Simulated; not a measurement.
# Phonons of P (Cmce, 4 atoms in the cell) against volume, part 3 of 3

Wanted: Grüneisen parameters and pressure coefficients of the modes of P (Cmce, 4 atoms in the cell).

DFT PBEsol+D3(BJ), scalar-relativistic, plane waves, PAW; PAW set soft_1.

So far, highest optical mode at the zone centre (no LO-TO term) (cm⁻¹): step 5 (modes at rest) 440; step 7 (volume ratio 1.06) 450.

### Step 8. A member of the series: 0.9 times the volume at rest

The cell is set to 0.9 times the volume at rest, and shape and atoms relax at that volume.

The input, input.yaml:

```yaml
crystal:
  lattice:
    - [1.6726303716, -4.7557512214, 0.0]
    - [1.6726303716, 4.7557512214, 0.0]
    - [0.0, 0.0, 3.5856278736]
  atoms:
    - { symbol: P, position: [0.8851280411, 0.1148719589, 0.0473186203] }
    - { symbol: P, position: [0.6148719589, 0.3851280411, 0.5473186203] }
    - { symbol: P, position: [0.1148719589, 0.8851280411, 0.9526813797] }
    - { symbol: P, position: [0.3851280411, 0.6148719589, 0.4526813797] }
kpoints:
  mp_grid: { grid: [12, 12, 12] }
hamiltonian:
  xc: pbesol
  dispersion: d3bj
  pseudopotentials: { kind: paw, paw: { folder: soft_1 }, xc_functional: pbe }
scf:
  occupations: { method: methfessel_paxton, width: 0.2 }
output:
  forces: true
  stress: true
  eigenvalues: true
relax:
  adjacent_minimum: "off"
  f_tol: 0.001
  max_steps: 60
  cell: { stress_tol: 0.01, fix: [volume] }
```

Started as:

```console
dft run input.yaml --threads 4 --pin off --max-ram 16384MiB --backend cpu --events-out ev --progress --plain --runs-dir out
```

Numbers of over 12 decimals in the logs are rounded to 6 here.

Log:

```text
[...]
Crystal: 4 atoms, lattice volume = 57.045 Å³
Basis set: ecut = 420 eV, 1105 PW (Γ), exchange–correlation on 72×72×48 points (8 copies of the dense FFT grid, shifted against one another)
Bands: 14, of which v1, the nominal top of the filled ones, is band 10 counted from 1 (9 counted from 0)
Symmetry: 8 space group operations
[...]
k-points: 301 of 1728
[...]
--- Relaxed structure (5 steps of the walk, 5 accepted, 1 SCFs on fresh bases) ---
[...]
cell:  # Å, volume = 57.0446 Å³
    - [1.685554, -4.749195, 0.0]
    - [1.685554, 4.749195, 0.0]
    - [0.0, 0.0, 3.563048]
  atoms:
    - { symbol: P, position: [0.884186, 0.115814, 0.045107] }
    - { symbol: P, position: [0.615814, 0.384186, 0.545107] }
    - { symbol: P, position: [0.115814, 0.884186, 0.954893] }
    - { symbol: P, position: [0.384186, 0.615814, 0.454893] }
[key lines of the parts left out:]
SCF converged after 5 iterations
Free energy (F): -2961.381561 eV
Fermi energy:    11.191639 eV
P = ⅓ Tr σ = 6.0407 GPa (60.407 kbar)
```

Run time: 13 s. Hardware: 4 threads of Intel Xeon Platinum 8488C (Sapphire Rapids), shared host; peak memory 0.59 GiB.

Step by step:

| step | energy less that of the first step (eV) | largest force component (eV/Å) | pressure (GPa) | volume (Å³) |
| --- | --- | --- | --- | --- |
| 1 | 0.0000 | 0.1497 | 7.38 | 57.04 |
| 2 | -0.0036 | 0.0672 | 6.67 | 57.04 |
| 3 | -0.0051 | 0.0289 | 6.14 | 57.04 |
| 4 | -0.0053 | 0.0062 | 6.04 | 57.04 |
| 5 | -0.0053 | 0.0005 | 6.04 | 57.04 |
| 6* | -0.0053 | 0.0005 | 6.04 | 57.04 |

Relaxation steps marked * repeat the geometry before them on a plane-wave basis chosen anew for their cell, so energy and pressure can jump there.

The run keeps the 8 symmetry operations that it works with, so distortions that break them were not tested.

| conventional cell, symmetrised | before | after | change |
| --- | --- | --- | --- |
| a (Å) | 3.345 | 3.371 | +0.8 % |
| b (Å) | 9.512 | 9.498 | -0.1 % |
| c (Å) | 3.586 | 3.563 | -0.6 % |
| volume (Å³/atom) | 14.26 | 14.26 | +0.0 % |

The atoms that moved most (Å, as changes of fractional coordinates times the final cell):

| atom | dx | dy | dz | length |
| --- | --- | --- | --- | --- |
| P3 | 0.000 | -0.009 | 0.008 | 0.012 |
| P1 | 0.000 | 0.009 | -0.008 | 0.012 |
| P2 | 0.000 | -0.009 | -0.008 | 0.012 |
| P4 | 0.000 | 0.009 | 0.008 | 0.012 |

Final coordinates:

```xyz
4
Lattice="1.6856 -4.7492 0.0000 1.6856 4.7492 0.0000 0.0000 0.0000 3.5630" Properties=species:S:1:pos:R:3 pbc="T T T"
P     1.6856   -3.6492    0.1607
P     1.6856   -1.1000    1.9422
P     1.6856    3.6492    3.4023
P     1.6856    1.1000    1.6208
```

Numbers from this step:

```
pressure        : 6.041 GPa
volume per atom : 14.26 Å³
```

The largest force component left is 0.46 meV/Å, at a pressure of 6.04 GPa.

### Step 9. Modes of this member: 0.9 times the volume at rest

The zone-centre modes follow for 0.9 times the volume at rest.

input.yaml, the sections that differ from step 8:

```yaml
crystal:
  lattice:
    - [1.6855537359, -4.7491952263, 0.0]
    - [1.6855537359, 4.7491952263, 0.0]
    - [0.0, 0.0, 3.5630481945]
  atoms:
    - { symbol: P, position: [0.8841864777, 0.1158135223, 0.045107382] }
    - { symbol: P, position: [0.6158135223, 0.3841864777, 0.545107382] }
    - { symbol: P, position: [0.1158135223, 0.8841864777, 0.954892618] }
    - { symbol: P, position: [0.3841864777, 0.6158135223, 0.454892618] }
output:
  eigenvalues: true
phonons:
  method: dfpt
# kpoints, hamiltonian, scf: as in step 8
# relax: removed
```

Log:

```text
[...]
Crystal: 4 atoms, lattice volume = 57.045 Å³
Basis set: ecut = 420 eV, 1113 PW (Γ), exchange–correlation on 72×72×48 points (8 copies of the dense FFT grid, shifted against one another)
Bands: 14, of which v1, the nominal top of the filled ones, is band 10 counted from 1 (9 counted from 0)
Symmetry: 8 space group operations
k-points: 476 of 1728 (irreducible under 2 space group operations, time reversal used)
[...]
k-point 2: bands = [... 6 lower, 6.8878, 7.7927, 9.7600, 10.0092, 12.7419, 13.8315, 14.3391, 15.2341, ... 4 higher]
  k-point 475: bands = [... 6 lower, 9.2417, 9.2417, 10.5094, 10.5094, 12.2311, 12.2311, 12.9235, 12.9235, ... 4 higher]
[...]
ASR residual: 2.396e-5 → 0.000e0 eV/Å²; symmetrization residual: 3.340e-7 eV/Å²
[...]
ASR residual per site (eV/Å²): 2.40e-5 2.40e-5 2.40e-5 2.40e-5
[...]
[key lines of the parts left out:]
SCF converged after 9 iterations
Free energy (F): -2961.381561 eV
Fermi energy:    11.191639 eV
```

It took 25 s on 4 threads; peak memory 1.6 GiB; 93 s of CPU time.

Numbers from this step:

```
sum-rule residual before enforcement                    : 2.40e-5 eV/Å²
highest optical mode at the zone centre (no LO-TO term) : 430.2 cm⁻¹
lowest optical zone-centre mode                         : 78.66 cm⁻¹
```

Patterns of degenerate modes are one choice out of their space. Modes at Γ:

| mode | frequency (cm⁻¹) | symmetry |
| --- | --- | --- |
| 1 | 0.0 | acoustic |
| 2 | 0.0 | acoustic |
| 3 | 0.0 | acoustic |
| 4 | 78.7 | B1u |
| 5 | 161.3 | B1g |
| 6 | 186.2 | B3g |
| 7 | 351.6 | B3g |
| 8 | 359.7 | B2g |
| 9 | 364.4 | Ag |
| 10 | 370.7 | Au |
| 11 | 424.1 | B2u |
| 12 | 430.2 | Ag |

The lowest optical mode is real, 78.7 cm⁻¹, and the highest lies at 430.2 cm⁻¹.

Between step 5 and this run (volume ratio 0.9) the value for the highest optical mode at the zone centre (no LO-TO term) moves from 440 cm⁻¹ to 430 cm⁻¹ (-2 %).

### Step 10. All members side by side

The members are set side by side, also those not shown above.

Each row is one cell with its response, relaxed at fixed volume as far as symmetry leaves anything free; energies are extrapolated to zero smearing, and E0 is that at rest; shape and atoms are relaxed in each cell where symmetry leaves them free; all runs use 12×12×12 k points and Methfessel-Paxton smearing of 0.2 eV. State of the crystal along the series:

| volume ratio | V (Å³/atom) | pressure (GPa) | E - E0 (meV/atom) | first cell vector (Å) | third cell vector (Å) |
| --- | --- | --- | --- | --- | --- |
| 0.9 | 14.26 | 6.041 | 26.62 | 5.039 | 3.563 |
| 0.92 | 14.58 | 4.467 | 16.3 | 5.078 | 3.612 |
| 0.94 | 14.89 | 3.138 | 8.795 | 5.122 | 3.665 |
| 0.96 | 15.21 | 1.949 | 3.72 | 5.16 | 3.717 |
| 0.98 | 15.53 | 0.9037 | 0.8852 | 5.196 | 3.768 |
| 0.99 | 15.69 | 0.4272 | 0.2195 | 5.213 | 3.793 |
| 1 | 15.85 | 0.001692 | 0 | 5.23 | 3.82 |
| 1.02 | 16.16 | -0.752 | 0.7729 | 5.261 | 3.873 |
| 1.04 | 16.48 | -1.313 | 2.901 | 5.284 | 3.934 |
| 1.06 | 16.8 | -1.66 | 5.857 | 5.298 | 4.004 |

Each mode is tracked from rest by its pattern, and modes that stay within 0.3 cm⁻¹ of each other stand once; shape and atoms are relaxed in each cell where symmetry leaves them free; all runs use 12×12×12 k points and Methfessel-Paxton smearing of 0.2 eV. Optical modes along the series:

| V (Å³/atom) | mode 4 B1u (cm⁻¹) | mode 5 B1g (cm⁻¹) | mode 6 B3g (cm⁻¹) | mode 7 B3g (cm⁻¹) | mode 8 Ag (cm⁻¹) | mode 9 B2g (cm⁻¹) | mode 10 Au (cm⁻¹) | mode 11 Ag (cm⁻¹) | mode 12 B2u (cm⁻¹) |
| --- | --- | --- | --- | --- | --- | --- | --- | --- | --- |
| 14.26 | 78.66 | 161.3 | 186.2 | 351.6 | 364.4 | 359.7 | 370.7 | 430.2 | 424.1 |
| 14.58 | 65.07 | 162.3 | 188.8 | 351.4 | 371.5 | 365.5 | 374.4 | 424 | 426.8 |
| 14.89 | 53.41 | 162.7 | 190.7 | 350.2 | 375.4 | 371 | 379.8 | 418.3 | 430.8 |
| 15.21 | 53.8 | 163.9 | 193.3 | 352.4 | 379 | 376.6 | 384.8 | 414.4 | 434 |
| 15.53 | 57.09 | 165.3 | 195.9 | 356.7 | 379.9 | 381.7 | 388.9 | 412.5 | 436.9 |
| 15.69 | 58.4 | 166.1 | 197.2 | 359 | 379.1 | 384.1 | 390.6 | 412.2 | 438.3 |
| 15.85 | 60.21 | 166.9 | 198.6 | 361.4 | 377.7 | 386.7 | 392.5 | 412.6 | 439.9 |
| 16.16 | 63.1 | 168.6 | 201.4 | 366.2 | 371.5 | 391.7 | 395.9 | 414.4 | 442.8 |
| 16.48 | 66.02 | 170.5 | 204.5 | 372.9 | 362.4 | 397.9 | 399.8 | 417.8 | 445.8 |
| 16.8 | 71.5 | 172.9 | 208.1 | 382.6 | 360.8 | 406.2 | 404.8 | 426.9 | 449.6 |

From cubic fits (parabolas where under five rows exist) of ln ω and P against ln V through the rows within about 4 % of rest: γ = −d ln ω / d ln V and dω/dP = γ ω / B. Slopes at rest:

| mode | fitted frequency at rest (cm⁻¹) | Grüneisen parameter γ | dω/dP (cm⁻¹/GPa) |
| --- | --- | --- | --- |
| mode 4 B1u | 60.1 | -2.54 | -3.68 |
| mode 5 B1g | 166.9 | -0.48 | -1.93 |
| mode 6 B3g | 198.5 | -0.69 | -3.32 |
| mode 7 B3g | 361.3 | -0.64 | -5.61 |
| mode 8 Ag | 377.5 | 0.55 | 5.04 |
| mode 9 B2g | 386.6 | -0.64 | -5.93 |
| mode 10 Au | 392.4 | -0.43 | -4.1 |
| mode 11 Ag | 412.6 | -0.13 | -1.26 |
| mode 12 B2u | 439.8 | -0.34 | -3.57 |

### Step 11. Outcome

| Property | Result |
| --- | --- |
| members | 10 |
| highest optical mode at the zone centre (no LO-TO term), at rest | 439.9 cm⁻¹ |
| bulk modulus at rest | 41.5 GPa |
| mode 9 B2g, γ | -0.64 |
| mode 10 Au, γ | -0.43 |
| mode 11 Ag, γ | -0.13 |
| mode 12 B2u, γ | -0.34 |

What this shows: The series spans -1.7 to 6.0 GPa, and the slope at rest gives a bulk modulus of 41 GPa. Among the modes in the table of slopes γ runs from -2.54 (mode 4 B1u) to 0.55 (mode 8 Ag). A negative γ means that the mode softens under pressure. One k mesh and one cutoff serve the ground states and modes of all volumes. These are harmonic frequencies at zero temperature: anharmonic shifts, linewidths and thermal expansion are left out. With no gap, or one that is small against the smearing, the frequencies hang on the k mesh and the smearing, most of all near Kohn anomalies. In the phonons the program holds the C6 weights of the dispersion term fixed, leaving out their change with coordination. The PAW files were made for PBE; the program adapts parts of them to the functional of the run, but their partial waves stay those of PBE, an approximation that was not tested in this session. Only the zone centre was solved, so an instability at another wavevector cannot show here.

Comparison with the measured values:

| quantity | measured | PBEsol+D3(BJ), PAW; PAW set soft_1 |
| --- | --- | --- |
| lattice constant a (Å) | 3.3164 | 3.349 (+1.0 %) |
| lattice constant b (Å) | 10.484 | 9.909 (-5.5 %) |
| lattice constant c (Å) | 4.379 | 3.820 (-12.8 %) |
| Raman mode, A_g^1 (cm⁻¹) | 361 | 378 (+4.6 %) |
| Raman mode, A_g^2 (cm⁻¹) | 466 | 413 (-11.5 %) |

Measured values from arxiv:1406.7275 (2014) and pmc:6362402 (2019).

**Verdict.** The lattice constant a is off by +1.0 %: fair agreement. The lattice constant b is off by -5.5 %: a clear miss. The lattice constant c is off by -12.8 %: a clear miss. The Raman mode is off by +4.6 %: fair agreement. The Raman mode is off by -11.5 %: a clear miss. The grades are ours: good and fair within 0.7 and 1.5 % for the lattice constant a, 0.7 and 1.5 % for the lattice constant b, 0.8 and 2 % for the lattice constant c and 3 and 7 % for the Raman mode. 1 further measured lines are left out: they lack a usable label, or no computed mode of their label or degeneracy could be paired (by label, or within 15 % without labels). Zero-point motion and thermal expansion are not in the computed lattice constants and Raman mode.

[Logs are printed without paths, hosts, clocks, repeated set-up lines and the standing remarks that a program may print on its own settings, such as how far it seeks lower states.]

[Hosts, paths, dates, database ids (printed as entryN), source tags and the programs' standing remarks are cut or masked in the printed files.]
